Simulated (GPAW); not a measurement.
# Monolayer P: surface electronic structure, part 3 of 4

How far below the vacuum do the levels of monolayer P lie, and where along the normal do they sit?

GPAW 26.7.0; DFT, PBEsol, PAW datasets of GPAW, plane waves, scalar-relativistic.

So far: Starting point; The crystal that the slab is cut from; Relaxation.

## Step 4: Bands by layer

The main run: bands along the zone's path, the DOS and the planar potential.

The input, run.py:

```python
import json
import numpy as np
from ase import Atoms
from ase.parallel import paropen
from gpaw import GPAW, PW, FermiDirac, Mixer, MixerDif, setup_paths

setup_paths.insert(0, '.')
atoms = Atoms(['P', 'P', 'P', 'P'],
              cell=[[4.3793, 0.0, 0.0], [0.0, 3.3164, 0.0], [0.0, 0.0, 17.130768]],
              scaled_positions=[[0.419407, 0.0, 0.561994], [0.080593, 0.5, 0.561994], [0.919407, 0.5, 0.438006], [0.580593, 0.0, 0.438006]],
              pbc=(True, True, True))
params = dict(mode=PW(420),
              xc='PBEsol',
              kpts={'size': (6, 8, 1), 'gamma': True},
              occupations=FermiDirac(0.02),
              nbands=-8,
              maxiter=200,
              txt='gs.txt',
              mixer=Mixer(0.05, 8, 80))
atoms.calc = calc = GPAW(**params)
atoms.get_potential_energy()
ef = calc.get_fermi_level()
nk, ns = len(calc.get_ibz_k_points()), calc.get_number_of_spins()
out = dict(free=atoms.get_potential_energy(force_consistent=True), ef=ef, nel=calc.get_number_of_electrons(), cell=atoms.cell[:], frac=atoms.get_scaled_positions(wrap=False),
           eig=[[calc.get_eigenvalues(k, s) for k in range(nk)] for s in range(ns)], forces=atoms.get_forces(apply_constraint=False))
out['v'] = calc.get_electrostatic_potential().mean(axis=(0, 1))
out['site_potential'] = calc.get_atomic_electrostatic_potentials()
dos = calc.dos(shift_fermi_level=False)
e = ef + np.arange(-30, 12, 0.05)
out['e'], out['dos'] = e - ef, dos.raw_dos(e, width=0.12)
kpts = [[0.5, 0.0, 0.0], [0.45, 0.0, 0.0], [0.4, 0.0, 0.0], [0.35, 0.0, 0.0], ..., [0.5, 0.035714, 0.0]]  # list cut here
bands = calc.fixed_density(kpts=kpts, symmetry='off', txt='bands.txt', convergence={'bands': -2})
out['band_e'] = [[bands.get_eigenvalues(k, s) for k in range(len(kpts))] for s in range(ns)]
bands.write('bands.gpw', mode='all')
with paropen('out.json', 'w') as f:
    json.dump(out, f, default=lambda a: a.tolist())
```

Launch:

```bash
$ gpaw-setup -f PBEsol P > setup.log
$ OMP_NUM_THREADS=1 mpirun -n 4 gpaw python run.py > run.log
```

Numbers of over 12 decimals in the logs are rounded to 6 here.

Output:

```text
__  _  _
 | _ |_)|_||  |
 |__||  | ||/\| - 26.7.0

units:  Angstrom and eV
cores:  4
OpenMP: True

Versions:

Paths:

Git-hashes:

OMP_NUM_THREADS: 1

Environment variables:
  GPAW_CPUPY:          False
  GPAW_DEBUG:          False
  GPAW_MPI_BACKEND:    cgpaw
  GPAW_MPI_OPTIONS:    None
  GPAW_NO_C_EXTENSION: False
  GPAW_NO_GPU_MPI:     False
  GPAW_TRACE:          False
  GPAW_USE_GPUS:       False

Input parameters:
  mode=PW(ecut=420.0),
  kpts=MonkhorstPack(size=(6, 8, 1), gamma=True),
  maxiter=200,
  mixer=Pulay(name='pulay', nmaxold=8, beta=0.05, weight=80, sigma=0.015, g_ss=None),
  nbands=-8,
  occupations=Occupations(name='fermi-dirac', width=0.02, fixmagmom=False),
  xc=XC(name='PBEsol')

Diagonalizing LCAO Hamiltonian
Converting LCAO to pw mode
   .----------.
  /|          |
 * |          |
 | |          |
 | |          |
 | |          |
 | |          |
 | |          |
 | |          |
 | |          |
 | P          |
 | |  P       |
 | |          |
 | |        P |
 | |   P      |
 | |          |
 | |          |
 | |          |
 | |          |
 | |          |
 | |          |
 | .----------.
 |/          /
 *----------*

Atoms  # Å, Bohr magnetons
|   | symbol |        x |        y |        z |    initial magnetic moments |
|---|--------|----------|----------|----------|-----------------------------|
| 0 |      P | 1.836709 | 0.000000 | 9.627389 | ( 0.0000,  0.0000,  0.0000) |
| 1 |      P | 0.352941 | 1.658200 | 9.627389 | ( 0.0000,  0.0000,  0.0000) |
| 2 |      P | 4.026359 | 1.658200 | 7.503379 | ( 0.0000,  0.0000,  0.0000) |
| 3 |      P | 2.542591 | 0.000000 | 7.503379 | ( 0.0000,  0.0000,  0.0000) |

Unit cell  # Å
| periodic |        x |        y |         z |   lengths |    angles |
|----------|----------|----------|-----------|-----------|-----------|
|      yes | 4.379300 | 0.000000 |  0.000000 |  4.379300 | 90.000000 |
|      yes | 0.000000 | 3.316400 |  0.000000 |  3.316400 | 90.000000 |
|      yes | 0.000000 | 0.000000 | 17.130768 | 17.130768 | 90.000000 |

Number of symmetries: 4
Symmetry operations  # r_c * U_cc + t_c -> r_c
|   | kind |            matrix            |
|---|------|------------------------------|
| 0 |  E   |  1, 0, 0,  0, 1, 0,  0, 0, 1 |
| 1 |  σ   |  1, 0, 0,  0,-1, 0,  0, 0, 1 |
| 2 |  C2  | -1, 0, 0,  0, 1, 0,  0, 0,-1 |
| 3 |  i   | -1, 0, 0,  0,-1, 0,  0, 0,-1 |

BZ-sampling:
  Number of BZ points: 48
  Number of IBZ points: 20

  Monkhorst-Pack size: [6, 8, 1]
  Monkhorst-Pack shift: [0.083333, 0.0625, 0.0]

K-points  # in reciprocal-cell coordinates
|     |                                coordinates |     weight |
|-----|--------------------------------------------|------------|
|   0 | (  0.00000000,   0.00000000,   0.00000000) | 0.02083333 |
|   1 | (  0.00000000,   0.12500000,   0.00000000) | 0.04166667 |
|   2 | (  0.00000000,   0.25000000,   0.00000000) | 0.04166667 |
|   3 | (  0.00000000,   0.37500000,   0.00000000) | 0.04166667 |
|   4 | (  0.00000000,   0.50000000,   0.00000000) | 0.02083333 |
|   5 | (  0.16666667,   0.00000000,   0.00000000) | 0.04166667 |
|   6 | (  0.16666667,   0.12500000,   0.00000000) | 0.08333333 |
|   7 | (  0.16666667,   0.25000000,   0.00000000) | 0.08333333 |
|   8 | (  0.16666667,   0.37500000,   0.00000000) | 0.08333333 |
|   9 | (  0.16666667,   0.50000000,   0.00000000) | 0.04166667 |
| ... |                                            |            |
|  19 | (  0.50000000,   0.50000000,   0.00000000) | 0.02083333 |

Plane wave coefficients: 4905
Cutoff: 420.0 eV

Spin-components: 1 (collinear spins)
Bands:           18
Projectors:      20
Spin-degeneracy: 2
Datatype:        complex128

  Storage: CPU
  Wave functions: 28_252_800 bytes (7_063_200 per core)
  Projectors: 28_252_800 bytes (7_063_200 per core)

Parallelization:
  kpt:    4
  domain: 1
  band:   1

Density:
  Valence electrons: 20.0
  Components: 1
  Grid points: [21 16 81]
  Charge: 0.0  # |e|

Potential:
  Grid points: [21 16 81]

species:
  P:
    name:    Phosphorus
    Z:       15.0
    valence: 5
    core:    10
    charge:  0.0  # [|e|]
    compensation charges:
      type: gauss
      rc: 0.30  # [Å]
      lmax: 2
    cutoffs:
      filter: 1.69  # [Å]
      core: 1.81  # [Å]
    projectors
    | kind |    occ | energy [eV] | rcut [Å] |
    |------|--------|-------------|----------|
    |   3s |  2.000 |     -13.916 |    0.953 |
    |   3p |  3.000 |      -5.479 |    0.953 |
    |    s |        |      13.296 |    0.953 |
    |    p |        |      21.732 |    0.953 |
    |    d |        |       0.000 |    0.953 |

    Using partial waves for P as LCAO basis

Reference energy: -37147.566971  # eV

eigensolver:
  PPCG
  Converge bands: occupied
  niter=2

density mixing:
  Pulay-Mixer
  Linear mixing parameters: 0.05
  Old densities: 8
  Fourier metric: weight=80, sigma=0.015

occupation numbers:
  Fermi-Dirac:
    width: 0.0200  # eV

poisson solver:
  ecut: 3360.0  # eV

xc functional:
  name: PBEsol with 2 nearest neighbor stencil

Initialization done in: 1.186 s

convergence criteria:
- Maximum [total energy] change in last 3 cyles: 0.0005 eV / valence electron
- Maximum integral of absolute [dens]ity change: 0.0001 electrons / valence electron
- Maximum integral of absolute [eigenst]ate change: 4e-08 eV^2 / valence electron
maximum number of iterations: 200

SCF iterations
|iter     |     time |      energy | eigst |  dens |
|---------|----------|-------------|-------|-------|
|iter:   1|       0s |  -22.790843 | +0.20 |       |
|iter:   2|       0s |  -22.834563 | -1.35 | -1.00 |
|iter:   3|       1s |  -22.696109 | -2.38 | -1.03 |
|iter:   4|       1s |  -22.685767 | -2.81 | -1.42 |
|iter:   5|       2s |  -22.682849 | -3.11 | -1.86 |
|iter:   6|       2s |  -22.681877c| -4.05 | -2.12 |
|iter:   7|       2s |  -22.681274c| -4.02 | -2.39 |
|iter:   8|       3s |  -22.681275c| -5.29 | -2.87 |
|iter:   9|       3s |  -22.681248c| -5.30 | -2.88 |
|iter:  10|       4s |  -22.681233c| -5.66 | -3.28 |
|iter:  11|       4s |  -22.681232c| -6.58 | -3.65 |
|iter:  12|       5s |  -22.681231c| -7.06 | -3.99 |
|iter:  13|       5s |  -22.681231c| -7.61c| -4.49c|

Converged in 13 steps
SCF loop duration: 5.962 s (0.459 s/step)
Energy contributions relative to reference atoms: (reference = -37147.566971)

Energy contributions:
  Kinetic:          23.256101
  Coulomb:         -22.567339
  Zero:             -0.086361
  External:          0.000000
  Xc:              -23.283633
  Entropy:          -0.000000
  Spinorbit:         0.000000
  ----------------------------
  Free energy:     -22.681231
  Extrapolated:    -22.681231

dipole moment: (0.000006, -17.980618, 0.000024)  # |e|*Ang

Fermi level: -1.194
Eigenvalues  # (at kpt = [0.000, 0.000, 0.000])
| band index |      eig [eV] | occ [0-2] |
|------------|---------------|-----------|
|          0 |       -16.781 |     2.000 |
|        ... |               |           |
|          2 |       -10.538 |     2.000 |
|          3 |        -7.384 |     2.000 |
|          4 |        -6.330 |     2.000 |
|          5 |        -5.985 |     2.000 |
|          6 |        -5.165 |     2.000 |
|          7 |        -3.469 |     2.000 |
|          8 |        -3.398 |     2.000 |
|          9 |        -1.532 |     2.000 |
|         10 |        -0.857 |     0.000 |
|         11 |        -0.193 |     0.000 |
|         12 |         1.015 |     0.000 |
|         13 |         1.866 |     0.000 |
|         14 |         2.875 |     0.000 |
|         15 |         2.905 |     0.000 |
|         16 |         4.015 |     0.000 |
|         17 |         4.575 |     0.000 |

Gap: 0.675 eV
Transition (v -> c):
  (s=0, k=0, n=9, [0.00, 0.00, 0.00]) -> (s=0, k=0, n=10, [0.00, 0.00, 0.00])
No difference between direct/indirect transitions

Forces  # eV/Ang
|        x |       y |        z |
|----------|---------|----------|
|  0.00046 | 0.00000 | -0.00419 |  # P    0
| -0.00046 | 0.00000 | -0.00419 |  # P    1
|  0.00046 | 0.00000 |  0.00419 |  # P    2
| -0.00046 | 0.00000 |  0.00419 |  # P    3

Force computation time: 0.086  # s
```

Run time: 23 s. Hardware: 4 MPI ranks of Intel Xeon Platinum 8488C (Sapphire Rapids), shared host.

This step gave:

```
free energy                                                         : -22.68 eV
Fermi energy                                                        : -1.194 eV
gap on the k-mesh                                                   : 0.6754 eV
ionisation potential, upper face                                    : 4.897 eV
upper vacuum level less the lowest empty level (Kohn–Sham affinity) : 4.222 eV
ionisation potential, lower face                                    : 4.897 eV
```

A(k,E), total over k along the path and E. Zero: valence-band maximum.

Ten even steps from '0' (0.0 eV⁻¹) to '9' (5.2 eV⁻¹), each cell a mean:
```
841233332022203553240001323667
034101232003241044410036566410
112232103001322230356630000352
566620020202533402300000000014
000144310251157644000000000000
000002333102310120000000000000
000000111000000000000000000000
023102222320000000000000000000
210231000012000000000000001452
300230000001210002344421035214
122225422333232254322245630000
035211241000235400000000000000
753000002222335500000000022126
524310000110131151000001544597
121333320002200005200004000310
002342222131000000430041000300
000014457400235520045410003000
000000001455431146558800022000
000001223321000000110153340000
000022000020000000000003300000
000110000002000000000000000000
001100000001000000000000000000
```
Columns: k along the path (Å⁻¹) from 0 to 3.33; rows upwards: E (eV) from -7.36 to 3.46.

A(k,E), top over k along the path and E. Zero: valence-band maximum.

Ten even steps from '0' (0.00 eV⁻¹) to '9' (0.85 eV⁻¹), each cell a mean:
```
630011111011105874220001325965
033000111002141034411148543210
112211001001321120378840000141
455620010104422301200000000014
000153200251035422000000000000
000003444201100010000000000000
000000221000000000000000000000
012003334420000000000000000000
100231000024000000000000000331
200330000001410002456631024112
013214322332242376533368730000
023101221000236500000000000000
441000001112223300000000033113
721100000010011141000000545899
142111100001100004100003000110
003332111110000000320031000100
000013344200122210033310001000
000000000333210013335500011000
000001233320000000000032220000
000012100010000000000001100000
000110000001000000000000000000
000100000000000000000000000000
```
Columns: k along the path (Å⁻¹) from 0 to 3.33; rows upwards: E (eV) from -7.36 to 3.46.

A(k,E), middle over k along the path and E. Zero: valence-band maximum.

Ten even steps from '_' (0.00 eV⁻¹) to '@' (1.19 eV⁻¹), each cell a mean:
```
**--..::--------::..--....__::------::++______..--..::--==++
__::--..__....----____--..::____----==......--****####==..__
..__..::::....__==..__::::......::__++####**--______..--==..
--==++++::____::__--__::==--::--__--==__________________..--
______..====--..__..++....++**++++**________________________
__________..::::....__--::..__..::__________________________
____________....____________________________________________
__::::____::::::::--..______________________________________
--..__..::__________..::______________________________++**--
++____::..____________..::..______..::::----::____::==::::++
..::::::..::..........::::--::::++--::......--====::________
__--==....__....________..--++==____________________________
****==__________..........::++==__________________::::..::**
++::====..______________..--....++..__________..++====++@@##
..::..--==----::______::--________==::________==______--..__
____::::==..__::::::==..____________--::____==..______--____
________..======**==____--++##%%==____--====..______==______
__________________--####**==::::**%%##**####______::::______
__________..----====::....__________....__..++----==________
________::::..______..________________________::--__________
______....__________________________________________________
______..____________________________________________________
```
Columns: k along the path (Å⁻¹) from 0 to 3.33; rows upwards: E (eV) from -7.36 to 3.46.

[end of part 3 of 4]

[Logs are printed without paths, hosts, clocks, repeated set-up lines and the standing remarks that a program may print on its own settings, such as how far it seeks lower states.]

[Hosts, paths, dates, database ids (printed as entryN), source tags and the programs' standing remarks are cut or masked in the printed files.]

[Maps of the electrostatic potential energy from the unnamed code leave out the sawtooth potential of an applied field or a dipole correction, so their vacuum need not be flat; work functions include it.]
